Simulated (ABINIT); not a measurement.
**CaH2O2 (C2): changed settings of a GW run in ABINIT**

A base run on CaH2O2 (C2), then changed inputs.

Method: PBEsol and many-body steps on it, plane waves, in ABINIT 10.8.3.

This is a report of a sequence of runs, with most program output left out.

### 1. Starting point

It takes space group C2 (No. 5, monoclinic). Conventional cell: a = 6.317 Å, b = 3.591 Å, c = 5.011 Å, α = 90.00°, β = 97.25°, γ = 90.00°. Ca has 6 O at 2.38 to 2.39 Å nearest. Nearest to H lie 1 O at 0.98 Å. O has 2 H at 0.98 to 2.33 Å and 3 Ca at 2.38 to 2.39 Å nearest. Farther neighbours and most contacts between anions are not listed.

The cell and positions are those that the Materials Project relaxed with its own functionals (PBE, PBE+U or r2SCAN), kept fixed.

### 2. Screening, 4×4×2 mesh, 30 bands, screening to 87.1 eV

This step: ABINIT 10.8.3; RPA screening on PBEsol, plane waves, norm-conserving pseudopotentials.

The RPA dielectric matrix is built and inverted for each q.

run.abi reads:

```
acell 3*1.0 Angstrom
rprim 
  3.158491000000 -1.795717000000 -0.000000000000
  3.158491000000 1.795717000000 -0.000000000000
  -0.632559000000 -0.000000000000 4.971124000000
ntypat 3
znucl 20 1 8
natom 5
typat 1 2 2 3 3
xred 
  0.945035000000 0.054965000000 0.000000000000
  0.146910000000 0.430865000000 0.583473000000
  0.569135000000 0.853090000000 0.416527000000
  0.254064000000 0.361237000000 0.769702000000
  0.638763000000 0.745936000000 0.230298000000
pp_dirpath "pseudos"
pseudos "Ca.upf, H.upf, O.upf"
ecut 36
ngkpt 4 4 2
nshiftk 1
shiftk 0 0 0
kptopt 1
chksymbreak 0
istwfk *1
occopt 1
irdwfk 1
optdriver 3
nband 30
ecuteps 3.2
inclvkb 2
awtr 1
symchi 1
indata_prefix "in"
outdata_prefix "out"
tmpdata_prefix "tmp"
```

Started as:

```
$ OMP_NUM_THREADS=1 mpirun -n 4 abinit run.abi > log
```

Elapsed: 11 s, on 4 MPI ranks of Arm Neoverse V1, shared host; peak memory 0.68 GiB; 44 s of CPU time.

This step gave:

- ε∞ with local fields, on this mesh, along the program's q direction: 2.522
- the same without local fields: 2.733
- plasma frequency: 24.22 eV
- plane waves in the screening matrix: 103

Local fields lower ε∞ by 8 %. On a Γ-centred mesh this coarse the value itself is usually too large, while a short band sum pulls it down.

### 3. Base

The self-energy is evaluated for the states that the input lists, and the levels follow from it, in one-shot runs by the linearised quasiparticle equation.

This step: G0W0 on PBEsol, plane waves, norm-conserving pseudopotentials.

Edit run.abi of step 2 so:

```diff
@@ -26,8 +26,17 @@
 irdwfk 1
-optdriver 3
+optdriver 4
 nband 30
+gwcalctyp 0
+ecutsigx 36
+symsigma 1
+nkptgw 2
+kptgw 
+  0.0000000000 0.0000000000 0.5000000000
+  0.0000000000 0.0000000000 0.0000000000
+bdgw 
+  11 14
+  11 14
 ecuteps 3.2
-inclvkb 2
-awtr 1
-symchi 1
+irdscr 1
+ppmodel 1
 indata_prefix "in"
```

Elapsed: 3.8 s, on 4 MPI ranks; peak memory 0.56 GiB.

Numbers from this step:

- G0W0 gap on the points computed: 6.619 eV
- starting gap on the mesh: 4.073 eV
- k of the valence top: 0, 0, 0.5
- k of the conduction bottom: 0, 0, 0
- Z at the valence top: 0.795
- Z at the conduction bottom: 0.866
- least direct G0W0 gap on the computed points: 6.62 eV

The gap on the mesh goes from 4.07 eV to 6.62 eV, a correction of +2.55 eV.

### 4. Broadening of the poles

Edit run.abi of step 3 so:

```diff
@@ -41,2 +41,3 @@
 ppmodel 1
+zcut 1.0 eV
 indata_prefix "in"
```

Elapsed: 3.8 s, on 4 MPI ranks; peak memory 0.56 GiB; 15 s of CPU time.

This step gave:

```
G0W0 gap on the points computed              : 6.619 eV
starting gap on the mesh                     : 4.073 eV
k of the valence top                         : 0, 0, 0.5
k of the conduction bottom                   : 0, 0, 0
Z at the valence top                         : 0.796
Z at the conduction bottom                   : 0.866
least direct G0W0 gap on the computed points : 6.62 eV
```

Against G0W0 in ABINIT (4×4×2 mesh, 30 bands, screening to 87.1 eV, Godby-Needs plasmon pole), the gap moves by +0.000 eV.

### 5. Exchange cutoff

Edit run.abi of step 4 so:

```diff
@@ -29,3 +29,3 @@
 gwcalctyp 0
-ecutsigx 36
+ecutsigx 72
 symsigma 1
@@ -41,3 +41,2 @@
 ppmodel 1
-zcut 1.0 eV
 indata_prefix "in"
```

The job ended after 4.7 s (4 MPI ranks; peak memory 0.75 GiB).

This step gave:

```yaml
g0w0_gap_on_the_points_computed: 6.622 eV
starting_gap_on_the_mesh: 4.073 eV
k_of_the_valence_top: 0, 0, 0.5
k_of_the_conduction_bottom: 0, 0, 0
z_at_the_valence_top: 0.795
z_at_the_conduction_bottom: 0.866
least_direct_g0w0_gap_on_the_computed_points: 6.622 eV
```

### 6. Scissors in G

Edit run.abi of step 5 so:

```diff
@@ -29,3 +29,3 @@
 gwcalctyp 0
-ecutsigx 72
+ecutsigx 36
 symsigma 1
@@ -41,2 +41,3 @@
 ppmodel 1
+mbpt_sciss 0.5 eV
 indata_prefix "in"
```

It took 3.7 s on 4 MPI ranks; peak memory 0.56 GiB.

This step gave:

```yaml
g0w0_gap_on_the_points_computed: 6.672 eV
starting_gap_on_the_mesh: 4.073 eV
k_of_the_valence_top: 0, 0, 0.5
k_of_the_conduction_bottom: 0, 0, 0
z_at_the_valence_top: 0.796
z_at_the_conduction_bottom: 0.867
least_direct_g0w0_gap_on_the_computed_points: 6.672 eV
```

### 7. Smaller part of the screening matrix

Edit run.abi of step 6 so:

```diff
@@ -38,6 +38,5 @@
   11 14
-ecuteps 3.2
+ecuteps 0.8
 irdscr 1
 ppmodel 1
-mbpt_sciss 0.5 eV
 indata_prefix "in"
```

The job ended after 3.3 s (4 MPI ranks; peak memory 0.52 GiB).

Numbers from this step:

```yaml
g0w0_gap_on_the_points_computed: 7.885 eV
starting_gap_on_the_mesh: 4.073 eV
k_of_the_valence_top: 0, 0, 0
k_of_the_conduction_bottom: 0, 0, 0
z_at_the_valence_top: 0.858
z_at_the_conduction_bottom: 0.877
least_direct_g0w0_gap_on_the_computed_points: 7.885 eV
```

### 8. Screening cutoff above the file's

Edit run.abi of step 7 so:

```diff
@@ -38,3 +38,3 @@
   11 14
-ecuteps 0.8
+ecuteps 12.8
 irdscr 1
```

Elapsed: 3.8 s, on 4 MPI ranks; peak memory 0.56 GiB; 15 s of CPU time.

The run ended normally, though the input holds a fault or crude settings.

The fault put into this input: screening cutoff above the file's. It printed a gap of 6.62 eV, the value of the sound run: the program fell back on what its files hold, so an unchanged gap is no proof of convergence.

### 9. Side by side

Times are wall times on 4 MPI ranks of Arm Neoverse V1, shared host, good to a factor of about two. A run's time includes the screening step that it read.

| run | mesh | bands | screening cutoff (eV) | DFT gap (eV) | gap on the mesh (eV) | direct (eV) | ε∞ used | time |
| --- | --- | --- | --- | --- | --- | --- | --- | --- |
| base | 4×4×2 | 30 | 87.1 | 4.073 | 6.619 | 6.620 | 2.52 | 15 s |
| broadening of the poles | 4×4×2 | 30 | 87.1 | 4.073 | 6.619 | 6.620 | 2.52 | 15 s |
| exchange cutoff | 4×4×2 | 30 | 87.1 | 4.073 | 6.622 | 6.622 | 2.52 | 16 s |
| scissors in G | 4×4×2 | 30 | 87.1 | 4.073 | 6.672 | 6.672 | 2.52 | 15 s |
| smaller part of the screening matrix | 4×4×2 | 30 | 21.8 | 4.073 | 7.885 | 7.885 | 2.52 | 14 s |

### 10. What came out

| Property | Result |
| --- | --- |
| base | 6.619 eV |
| broadening of the poles | 6.619 eV |
| exchange cutoff | 6.622 eV |
| scissors in G | 6.672 eV |
| smaller part of the screening matrix | 7.885 eV |
| known limits | not at the basis limit; coarse k mesh |

Broadening of the poles: no change against base (keys changed: zcut). Exchange cutoff: +0.003 eV against base (keys changed: ecutsigx). Scissors in G: +0.053 eV against base (keys changed: mbpt_sciss). Smaller part of the screening matrix: +1.266 eV against base (keys changed: ecuteps). Bands and cutoff are finite, so the gap is not at the basis limit. The miss can reach some tenths of an eV and take either sign; the mesh is an error of its own. In the G0W0 runs levels were corrected at 2 k points alone, so a gap called «on the mesh» is the least over those, and an edge elsewhere would be missed. The 4×4×2 mesh is coarse for this cell, which bears on the long-range parts of exchange and screening.

[Paths, hosts, dates, memory and timing lines, banners, echoed tables and standing remarks are left out of the program output.]

[Logs are printed without paths, hosts, clocks, repeated set-up lines and the standing remarks that a program may print on its own settings, such as how far it seeks lower states.]

[Runs of the session that timed out or met a known fault of the program may be left out.]

[Hosts, paths, dates, database ids (printed as entryN), source tags and the programs' standing remarks are cut or masked in the printed files.]

[G0W0 gaps are taken among the corrected bands and points alone; a level outside them can change the order at an edge.]

[Where the unnamed code stands beside ABINIT at settings called matched, ABINIT's density can come from a denser mesh and the files from another edition; pairs whose starting gaps differed by over 0.03 eV were left out, so agreement reads better than it is.]
